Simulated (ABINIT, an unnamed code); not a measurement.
# A GW chain in ABINIT: GeS2 (P4_2/nmc), part 3 of 3

Wanted: ground state, empty states, screening and self-energy for GeS2 (P4_2/nmc).

ABINIT 10.8.3; LDA and many-body steps on it, plane waves. Known limits of the many-body steps: not at the basis limit; no spin-orbit coupling; coarse k mesh.

So far. Step 3 (Bands along the symmetry lines): The gap is 0.879 eV, −0.017 eV from the run before at this level. Step 4 (Empty states on the mesh, 4×4×1 mesh, 312 bands): On this mesh the gap is 0.897 eV.

**5. Screening, 4×4×1 mesh, 284 bands, screening to 217.7 eV**

The RPA dielectric matrix is built and inverted for each q.

This step: RPA screening on LDA, plane waves, norm-conserving pseudopotentials.

run.abi

```
acell 3*1.0 Angstrom
rprim 
  3.487349550000 0.000000000000 0.000000000000
  0.000000000000 3.487349550000 0.000000000000
  0.000000000000 0.000000000000 11.380426210000
ntypat 2
znucl 32 16
natom 6
typat 1 1 2 2 2 2
xred 
  0.000000000000 0.000000000000 0.500000000000
  0.500000000000 0.500000000000 -0.000000000000
  0.000000000000 0.500000000000 0.876543660000
  0.000000000000 0.500000000000 0.376543660000
  0.500000000000 0.000000000000 0.623456340000
  0.500000000000 0.000000000000 0.123456340000
pp_dirpath "pseudos"
pseudos "Ge.upf, S.upf"
ecut 56
ngkpt 4 4 1
nshiftk 1
shiftk 0 0 0
kptopt 1
chksymbreak 0
istwfk *1
occopt 1
irdwfk 1
optdriver 3
nband 284
ecuteps 8
inclvkb 2
awtr 1
symchi 1
indata_prefix "in"
outdata_prefix "out"
tmpdata_prefix "tmp"
```

Command:

```
> OMP_NUM_THREADS=1 mpirun -n 4 abinit run.abi > log
```

Numbers of over 12 decimals in the logs are rounded to 6 here.

The log of the run:

```text
.Version 10.8.3 of ABINIT. v10.8.2 released Aug 2026.

 Symmetries : space group P4_2/n m c (#137); Bravais tP (primitive tetrag.)
[... echo of the input left out ...]
== DATASET  1 ==================================================================
-   mpi_nproc: 4, omp_nthreads: 1 (-1 if OMP is not activated)

--- !DatasetInfo
iteration_state: {dtset: 1, }
dimensions: {natom: 6, nkpt: 6, mband: 284, nsppol: 1, nspinor: 1, nspden: 1, mpw: 18784, }
cutoff_energies: {ecut:  56.0, pawecutdg:  -1.0, }
electrons: {nelect:   6.80000000E+01, charge:   0.00000000E+00, occopt:   1.00000000E+00, tsmear:   1.00000000E-02, }

 SCREENING: Calculation of the susceptibility and dielectric matrices

 Based on a program developped by R.W. Godby, V. Olevano, G. Onida, and L. Reining.
 Incorporated in ABINIT by V. Olevano, G.-M. Rignanese, and M. Torrent.
.Using double precision arithmetic ; gwpc =  8

[... cell and pseudopotentials left out ...]
--------------------------------------------------------------------------------

 ==== K-mesh for the wavefunctions ====
 Number of points in the irreducible wedge :     6
[... list of points left out ...]
 Together with 16 symmetry operations and time-reversal symmetry
 yields    16 points in the full Brillouin Zone.

 ==== Q-mesh for the screening function ====
 Number of points in the irreducible wedge :     6
[... list of points left out ...]
 Together with 16 symmetry operations and time-reversal symmetry
 yields    16 points in the full Brillouin Zone.

 setmesh: FFT mesh size selected  =    32x   32x  100
          total number of points  =       102400

 vcoul_init : cutoff-mode = AUXILIARY_FUNCTION
 q-points for optical limit:   1
     1)      0.000010    0.000020    0.000030

- screening: taking advantage of time-reversal symmetry
- Maximum band index for partially occupied states nbvw = 34
- Remaining bands to be divided among processors   nbcw = 250
- Number of bands treated by each node ~62

 Number of electrons calculated from density =   68.0000; Expected =   68.0000
 average of density, n =  0.072805
 r_s =    1.4856
 omega_plasma =   26.0278 [eV]

 calculating chi0 at frequencies [eV] :
  1    0.000000E+00    0.000000E+00
  2    0.000000E+00    2.602777E+01

--------------------------------------------------------------------------------
  q-point number  1        q = ( 0.000000, 0.000000, 0.000000) [r.l.u.]
--------------------------------------------------------------------------------
[... chi0 elements left out ...]
 For q-point:  0.000010 0.000020 0.000030
  dielectric constant =   8.5308
  dielectric constant without local fields =   9.8932

  Average fulfillment of the sum rule on Im[epsilon] for q-point    1 :     52.32  [%]
[... wings left out ...]
  q-point number  2        q = ( 0.250000, 0.000000, 0.000000) [r.l.u.]
--------------------------------------------------------------------------------
[... chi0 elements left out ...]
  Average fulfillment of the sum rule on Im[epsilon] for q-point    2 :     53.06  [%]

 [... 4 further q-points ...]
```

Numbers from this step:

| Quantity | Value |
| --- | --- |
| ε∞ with local fields, on this mesh, along the program's q direction | 8.531 |
| the same without local fields | 9.893 |
| plasma frequency | 26.03 eV |
| plane waves in the screening matrix | 1011 |

Local fields lower ε∞ by 14 %. On a Γ-centred mesh this coarse the value itself is usually too large, while a short band sum pulls it down.

**6. Self-energy, 4×4×1 mesh, 284 bands, screening to 217.7 eV**

The self-energy is evaluated for the states that the input lists, and the levels follow from it, in one-shot runs by the linearised quasiparticle equation.

This step: G0W0 on LDA, plane waves, norm-conserving pseudopotentials.

run.abi: that of step 5 with these lines changed.

```diff
@@ -27,8 +27,17 @@
 irdwfk 1
-optdriver 3
+optdriver 4
 nband 284
+gwcalctyp 0
+ecutsigx 56
+symsigma 1
+nkptgw 2
+kptgw 
+  0.5000000000 0.0000000000 0.0000000000
+  0.0000000000 0.0000000000 0.0000000000
+bdgw 
+  33 36
+  33 36
 ecuteps 8
-inclvkb 2
-awtr 1
-symchi 1
+irdscr 1
+ppmodel 1
 indata_prefix "in"
```

The log of the run:

```text
.Version 10.8.3 of ABINIT. v10.8.2 released Aug 2026.

 Symmetries : space group P4_2/n m c (#137); Bravais tP (primitive tetrag.)
[... echo of the input left out ...]
== DATASET  1 ==================================================================
-   mpi_nproc: 4, omp_nthreads: 1 (-1 if OMP is not activated)

--- !DatasetInfo
iteration_state: {dtset: 1, }
dimensions: {natom: 6, nkpt: 6, mband: 284, nsppol: 1, nspinor: 1, nspden: 1, mpw: 18784, }
cutoff_energies: {ecut:  56.0, pawecutdg:  -1.0, }
electrons: {nelect:   6.80000000E+01, charge:   0.00000000E+00, occopt:   1.00000000E+00, tsmear:   1.00000000E-02, }

 SIGMA: Calculation of the GW corrections

 Based on a program developped by R.W. Godby, V. Olevano, G. Onida, and L. Reining.
 Incorporated in ABINIT by V. Olevano, G.-M. Rignanese, and M. Torrent.
.Using double precision arithmetic ; gwpc =  8

[... cell and pseudopotentials left out ...]
--------------------------------------------------------------------------------

 ==== K-mesh for the wavefunctions ====
 Number of points in the irreducible wedge :     6
[... list of points left out ...]
 Together with 16 symmetry operations and time-reversal symmetry
 yields    16 points in the full Brillouin Zone.

 ==== Q-mesh for screening function ====
 Number of points in the irreducible wedge :     6
[... list of points left out ...]
 Together with 16 symmetry operations and time-reversal symmetry
 yields    16 points in the full Brillouin Zone.

 vcoul_init : cutoff-mode = AUXILIARY_FUNCTION
 q-points for optical limit:   1
     1)      0.000010    0.000020    0.000030
 setmesh: FFT mesh size selected  =    48x   48x  150
          total number of points  =       345600

 Number of electrons calculated from density =   68.0000; Expected =   68.0000
 average of density, n =  0.072805
 r_s =    1.4856
 omega_plasma =   26.0278 [eV]

 === KS Band Gaps ===
  >>>> For spin  1
   Minimum direct gap =   1.1505 [eV], located at k-point      :   0.0000  0.0000  0.0000
   Fundamental gap    =   0.8966 [eV], Top of valence bands at :   0.5000  0.0000  0.0000
                                       Bottom of conduction at :   0.0000  0.0000  0.0000
 SIGMA fundamental parameters:
 PLASMON POLE MODEL  1
 number of plane-waves for SigmaX                18657
 number of plane-waves for SigmaC and W           1011
 number of plane-waves for wavefunctions         18657
 number of bands                                   284
 number of independent spin polarizations            1
 number of spinorial components                      1
 number of k-points in IBZ                           6
 number of q-points in IBZ                           6
 number of symmetry operations                      16
 number of k-points in BZ                           16
 number of q-points in BZ                           16
 number of frequencies for dSigma/dE                 9
 frequency step for dSigma/dE [eV]                0.25
 number of omega for Sigma on real axis              0
 max omega for Sigma on real axis  [eV]           0.00
 zcut for avoiding poles [eV]                     0.10

 EPSILON^-1 parameters (SCR file):
 dimension of the eps^-1 matrix on file           1011
 dimension of the eps^-1 matrix used              1011
 number of plane-waves for wavefunctions         18657
 number of bands                                   284
 number of q-points in IBZ                           6
 number of frequencies                               2
 number of real frequencies                          1
 number of imag frequencies                          1

 matrix elements of self-energy operator (all in [eV])

 Perturbative Calculation

--- !SelfEnergy_ee
iteration_state: {dtset: 1, }
kpoint     : [   0.500,    0.000,    0.000, ]
spin       : 1
KS_gap     :    1.478
QP_gap     :    3.087
Delta_QP_KS:    1.609
data: !SigmaeeData |
     Band     E0 <VxcDFT>   SigX SigC(E0)      Z dSigC/dE  Sig(E)    E-E0       E
       33   3.242 -13.249 -16.625   2.182   0.764  -0.308 -14.161  -0.912   2.330
       34   3.242 -13.249 -16.625   2.182   0.764  -0.308 -14.161  -0.912   2.330
       35   4.720 -13.253  -8.675  -3.696   0.790  -0.267 -12.556   0.697   5.417
       36   4.720 -13.253  -8.675  -3.696   0.790  -0.267 -12.556   0.697   5.417

--- !SelfEnergy_ee
iteration_state: {dtset: 1, }
kpoint     : [   0.000,    0.000,    0.000, ]
spin       : 1
KS_gap     :    1.151
QP_gap     :    2.700
Delta_QP_KS:    1.549
data: !SigmaeeData |
     Band     E0 <VxcDFT>   SigX SigC(E0)      Z dSigC/dE  Sig(E)    E-E0       E
       33   2.988 -13.335 -16.501   2.041   0.766  -0.306 -14.196  -0.861   2.127
       34   2.988 -13.335 -16.501   2.041   0.766  -0.306 -14.196  -0.861   2.127
       35   4.139 -13.112  -8.603  -3.639   0.791  -0.264 -12.424   0.688   4.827
       36   4.923 -11.569  -6.819  -3.895   0.805  -0.242 -10.881   0.689   5.612

== END DATASET(S) ==============================================================
================================================================================

 -outvars: echo values of variables after computation  --------
           etotal      0.0000000000E+00
            nband         284
             nkpt           6
          spgroup         137
 [... the other variables as echoed above ...]

 Calculation completed.
```

Numbers from this step:

```yaml
g0w0_gap_on_the_points_computed: 2.497 eV
starting_gap_on_the_mesh: 0.8966 eV
k_of_the_valence_top: 0.5, 0, 0
k_of_the_conduction_bottom: 0, 0, 0
z_at_the_valence_top: 0.764
z_at_the_conduction_bottom: 0.791
least_direct_g0w0_gap_on_the_computed_points: 2.7 eV
```

The gap on the mesh goes from 0.90 eV to 2.50 eV, a correction of +1.60 eV.

Limits: finite bands, cutoff and mesh; no spin-orbit coupling; coarse k mesh. v1 is the top filled band, c1 the lowest empty one. The levels before and after the correction (eV, zero at the valence-band top of each column):

```
           conduction bottom  valence top
Kohn-Sham               0.90         0.00
     G0W0               2.50         0.00
```

```
                     level  energy (eV)
Kohn-Sham  (0.5 0 0) v2-v1        0.000
Kohn-Sham  (0.5 0 0) c1-c2        1.478
Kohn-Sham          Γ v2-v1       -0.254
Kohn-Sham             Γ c1        0.897
Kohn-Sham             Γ c2        1.681
     G0W0  (0.5 0 0) v2-v1        0.000
     G0W0  (0.5 0 0) c1-c2        3.087
     G0W0          Γ v2-v1       -0.203
     G0W0             Γ c1        2.497
     G0W0             Γ c2        3.282
```

**8. What came out**

| Item | Value |
| --- | --- |
| LDA gap | 0.88 eV, indirect |
| G0W0 gap on the mesh | 2.50 eV |
| GW settings | 4×4×1 mesh, 284 bands, screening to 217.7 eV, Godby-Needs plasmon pole |
| known limits | not at the basis limit; no spin-orbit coupling; coarse k mesh |

G0W0 moves the gap on the mesh from 0.90 eV to 2.50 eV (+1.60 eV), with Z of 0.76 and 0.79 at the edges. Local fields lower the RPA ε∞ on this mesh from 9.89 to 8.53; a Γ-centred mesh this coarse tends to raise both, most where the direct gap is narrow, while a short band sum lowers them. Only 2 of the mesh's irreducible points were corrected, so a valley elsewhere could overtake. Bands and cutoff are finite, so the gap is not at the basis limit. The miss can reach some tenths of an eV and take either sign; the mesh is an error of its own. In the G0W0 run levels were corrected at 2 k points alone, so a gap called «on the mesh» is the least over those, and an edge elsewhere would be missed. The 4×4×1 mesh is coarse for this cell, which bears on the long-range parts of exchange and screening. The many-body steps are scalar-relativistic: spin-orbit coupling is not in them.

[Paths, hosts, dates, memory and timing lines, banners, echoed tables and standing remarks are left out of the program output.]

[Logs are printed without paths, hosts, clocks, repeated set-up lines and the standing remarks that a program may print on its own settings, such as how far it seeks lower states.]

[Runs of the session that timed out or met a known fault of the program may be left out.]

[Hosts, paths, dates, database ids (printed as entryN), source tags and the programs' standing remarks are cut or masked in the printed files.]

[G0W0 gaps are taken among the corrected bands and points alone; a level outside them can change the order at an edge.]

[Where the unnamed code stands beside ABINIT at settings called matched, ABINIT's density can come from a denser mesh and the files from another edition; pairs whose starting gaps differed by over 0.03 eV were left out, so agreement reads better than it is.]
